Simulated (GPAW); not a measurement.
Planning a run of GPAW 26.7.0 on KBr (Pm-3m). The input:

```python
import json
import numpy as np
from gpaw.mpi import world
from gpaw.response.g0w0 import G0W0

gw = G0W0('full.gpw',
    filename='gw',
    kpts=[0],
    bands=(2, 12),
    ecut=80,
    nbands=107,
    integrate_gamma='WS',
    ppa=True)
gw.calculate()
res = {mode: {k: v for k, v in r.items() if k != 'sigma_eskwn'}
       for mode, r in gw.all_results.items()}

if world.rank == 0:
    with open('result.json', 'w') as f:
        json.dump(res, f, default=lambda x: x.tolist())
```

```sh
mpirun -n 4 gpaw python run.py
```

The stored states that it reads are on a 4×4×4 mesh. Symmetry: Pm-3m, No. 221, cubic system. Conventional cell: a = 4.043 Å, b = 4.043 Å, c = 4.043 Å, α = 90.00°, β = 90.00°, γ = 90.00°. K has 8 Br at 3.50 Å nearest. Br has 8 K at 3.50 Å nearest. Farther neighbours and most contacts between anions are not listed.

**Question.** Estimate wall time and host memory on 4 MPI ranks of Arm Neoverse V2, shared host.

It took 17 s; on shared hardware allow 8.4 s to 34 s. Peak host memory was 1.0 GiB.

The screening grows as filled bands × empty bands × pairs of k points, times the square of the screening basis for the matrix.

[Paths, hosts, dates, memory and timing lines, banners, echoed tables and standing remarks are left out of the program output.]

[Logs are printed without paths, hosts, clocks, repeated set-up lines and the standing remarks that a program may print on its own settings, such as how far it seeks lower states.]

[Runs of the session that timed out or met a known fault of the program may be left out.]

[Hosts, paths, dates, database ids (printed as entryN), source tags and the programs' standing remarks are cut or masked in the printed files.]
